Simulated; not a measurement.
**Magnetic state of FeSi from several starts**

Wanted: the moments of FeSi and the energy of each order that was tried.

Program: an electronic-structure code. Level of theory: PBEsol; plane-wave spin-polarised DFT, collinear, default PAW files, self-consistent single point. Results are calculated unless marked as measured.

Most raw output is cut from this account.

## 1. The starting structure

It takes space group P2_13 (No. 198, cubic). The conventional cell has a = 4.486 Å, b = 4.486 Å, c = 4.486 Å, α = 90.00°, β = 90.00°, γ = 90.00°. Nearest to Fe lie 7 Si at 2.30 to 2.52 Å. Nearest to Si lie 7 Fe at 2.30 to 2.52 Å. Farther neighbours are not listed.

## 2. Order 1, typed as ferro ++++

The first start has every moment pointing the same way.

input.yaml reads:

```yaml
crystal:
  lattice:
    - [4.486, 0.0, 0.0]
    - [0.0, 4.486, 0.0]
    - [0.0, 0.0, 4.486]
  atoms:
    - { symbol: Fe, position: [0.86308769, 0.63691231, 0.36308769], spin: 2.8 }
    - { symbol: Fe, position: [0.63691231, 0.36308769, 0.86308769], spin: 2.8 }
    - { symbol: Fe, position: [0.36308769, 0.86308769, 0.63691231], spin: 2.8 }
    - { symbol: Fe, position: [0.13691231, 0.13691231, 0.13691231], spin: 2.8 }
    - { symbol: Si, position: [0.15869827, 0.34130173, 0.65869827] }
    - { symbol: Si, position: [0.34130173, 0.65869827, 0.15869827] }
    - { symbol: Si, position: [0.65869827, 0.15869827, 0.34130173] }
    - { symbol: Si, position: [0.84130173, 0.84130173, 0.84130173] }
magnetization:
  spin_polarized: true
kpoints:
  mp_grid: { grid: [8, 8, 8] }
hamiltonian:
  xc: pbesol
scf:
  occupations: { method: fermi_dirac, width: 0.1 }
  lower_state_search: "off"
checkpoint:
  write: ground.run
  compress: false
  write_wavefunctions: false
  write_every: 100000
```

The run is started by

```
$ dft run input.yaml --threads 8 --pin off --max-ram 15360MiB --backend cpu --events-out ev --progress --plain --runs-dir out
```

The job ended after 17 s (8 threads of Arm Neoverse V1, shared host; peak memory 0.67 GiB).

The site moment vanishes on all atoms.

The run ends non-magnetic by the rule used here (no moment over 0.15 μB; the largest is 0.000).

## 3. Run 2 (antiferro ++−−)

Now an order with opposed moments, at the same cutoff and smearing.

input.yaml, as its differences from that of step 2:

```diff
@@ -8,4 +8,4 @@
     - { symbol: Fe, position: [0.63691231, 0.36308769, 0.86308769], spin: 2.8 }
-    - { symbol: Fe, position: [0.36308769, 0.86308769, 0.63691231], spin: 2.8 }
-    - { symbol: Fe, position: [0.13691231, 0.13691231, 0.13691231], spin: 2.8 }
+    - { symbol: Fe, position: [0.36308769, 0.86308769, 0.63691231], spin: -2.8 }
+    - { symbol: Fe, position: [0.13691231, 0.13691231, 0.13691231], spin: -2.8 }
     - { symbol: Si, position: [0.15869827, 0.34130173, 0.65869827] }
```

Elapsed: 71 s, on 8 threads; peak memory 1.4 GiB; 9.3 min of CPU time.

The site moment vanishes on all atoms.

The run ends non-magnetic by the rule used here (no moment over 0.15 μB; the largest is 0.000).

## 4. Run 3 (antiferro q=(0,0,1/2) +−+−+−+−)

Wavevectors q are in fractions of the reciprocal vectors of the first cell as typed.

The cell is doubled to 16 atoms to hold this order.

input.yaml reads:

```yaml
crystal:
  lattice:
    - [4.486, 0.0, 0.0]
    - [0.0, 4.486, 0.0]
    - [0.0, 0.0, 8.972]
  atoms:
    - { symbol: Fe, position: [0.86308769, 0.63691231, 0.181543845], spin: 2.8 }
    - { symbol: Fe, position: [0.86308769, 0.63691231, 0.681543845], spin: -2.8 }
    - { symbol: Fe, position: [0.63691231, 0.36308769, 0.431543845], spin: 2.8 }
    - { symbol: Fe, position: [0.63691231, 0.36308769, 0.931543845], spin: -2.8 }
    - { symbol: Fe, position: [0.36308769, 0.86308769, 0.318456155], spin: 2.8 }
    - { symbol: Fe, position: [0.36308769, 0.86308769, 0.818456155], spin: -2.8 }
    - { symbol: Fe, position: [0.13691231, 0.13691231, 0.068456155], spin: 2.8 }
    - { symbol: Fe, position: [0.13691231, 0.13691231, 0.568456155], spin: -2.8 }
    - { symbol: Si, position: [0.15869827, 0.34130173, 0.329349135] }
    - { symbol: Si, position: [0.15869827, 0.34130173, 0.829349135] }
    - { symbol: Si, position: [0.34130173, 0.65869827, 0.079349135] }
    - { symbol: Si, position: [0.34130173, 0.65869827, 0.579349135] }
    - { symbol: Si, position: [0.65869827, 0.15869827, 0.170650865] }
    - { symbol: Si, position: [0.65869827, 0.15869827, 0.670650865] }
    - { symbol: Si, position: [0.84130173, 0.84130173, 0.420650865] }
    - { symbol: Si, position: [0.84130173, 0.84130173, 0.920650865] }
magnetization:
  spin_polarized: true
kpoints:
  mp_grid: { grid: [8, 8, 4] }
hamiltonian:
  xc: pbesol
scf:
  occupations: { method: fermi_dirac, width: 0.1 }
  lower_state_search: "off"
checkpoint:
  write: ground.run
  compress: false
  write_wavefunctions: false
  write_every: 100000
```

It took 91 s on 8 threads; peak memory 2.4 GiB; 12 min of CPU time.

The site moment vanishes on all atoms.

The run ends non-magnetic by the rule used here (no moment over 0.15 μB; the largest is 0.000).

## 5. Start 4: antiferro q=(0,1/2,1/2) +−+−+−+−

A self-consistent run from these starting moments shows which magnetic state they lead to.

This order needs a doubled cell of 16 atoms.

This run holds the same structure in another cell (b 4.486 → 8.972 Å, c 8.972 → 6.344 Å, α 90.0 → 45.0°).

input.yaml reads:

```yaml
crystal:
  lattice:
    - [4.486, 0.0, 0.0]
    - [0.0, 8.972, 0.0]
    - [0.0, 4.486, 4.486]
  atoms:
    - { symbol: Fe, position: [0.86308769, 0.13691231, 0.36308769], spin: 2.8 }
    - { symbol: Fe, position: [0.86308769, 0.63691231, 0.36308769], spin: -2.8 }
    - { symbol: Fe, position: [0.63691231, 0.75, 0.86308769], spin: 2.8 }
    - { symbol: Fe, position: [0.63691231, 0.25, 0.86308769], spin: -2.8 }
    - { symbol: Fe, position: [0.36308769, 0.11308769, 0.63691231], spin: 2.8 }
    - { symbol: Fe, position: [0.36308769, 0.61308769, 0.63691231], spin: -2.8 }
    - { symbol: Fe, position: [0.13691231, 0.0, 0.13691231], spin: 2.8 }
    - { symbol: Fe, position: [0.13691231, 0.5, 0.13691231], spin: -2.8 }
    - { symbol: Si, position: [0.15869827, 0.84130173, 0.65869827] }
    - { symbol: Si, position: [0.15869827, 0.34130173, 0.65869827] }
    - { symbol: Si, position: [0.34130173, 0.25, 0.15869827] }
    - { symbol: Si, position: [0.34130173, 0.75, 0.15869827] }
    - { symbol: Si, position: [0.65869827, 0.90869827, 0.34130173] }
    - { symbol: Si, position: [0.65869827, 0.40869827, 0.34130173] }
    - { symbol: Si, position: [0.84130173, 0.0, 0.84130173] }
    - { symbol: Si, position: [0.84130173, 0.5, 0.84130173] }
magnetization:
  spin_polarized: true
kpoints:
  mp_grid: { grid: [8, 4, 8] }
hamiltonian:
  xc: pbesol
scf:
  occupations: { method: fermi_dirac, width: 0.1 }
  lower_state_search: "off"
checkpoint:
  write: ground.run
  compress: false
  write_wavefunctions: false
  write_every: 100000
```

It took 2.8 min on 8 threads; peak memory 3.1 GiB.

The run ends non-magnetic by the rule used here (no moment over 0.15 μB; the largest is 0.000).

## 6. Summary of results

```
lowest state found        : non-magnetic
starts that kept a moment : 0 of 4
```

In words: None of the 4 starts keeps a moment, so these runs find no magnetism at this level; orders in larger cells may still exist. The runs' energies spread over under 0.001 meV an atom.

What this leaves open: Only 1 distinct end states were reached, which is no proof of the ground state: further patterns and wavevectors are not in the ranking. The cell is a database entry; whether it is the phase that this substance takes at low temperature was not checked, so the results belong to this structure alone. The program's own search for lower states was off in the run that this rests on.

[Logs and program files are shortened in this print: banners, set-up blocks, solver, clock and traceback lines can be left out without a mark of their own.]

[Logs are printed without paths, hosts, clocks, repeated set-up lines and the standing remarks that a program may print on its own settings, such as how far it seeks lower states.]

[Hosts, paths, dates, database ids (printed as entryN), source tags and the programs' standing remarks are cut or masked in the printed files.]

[Where a cell is said to come from a database of computed structures, the database is the Materials Project.]
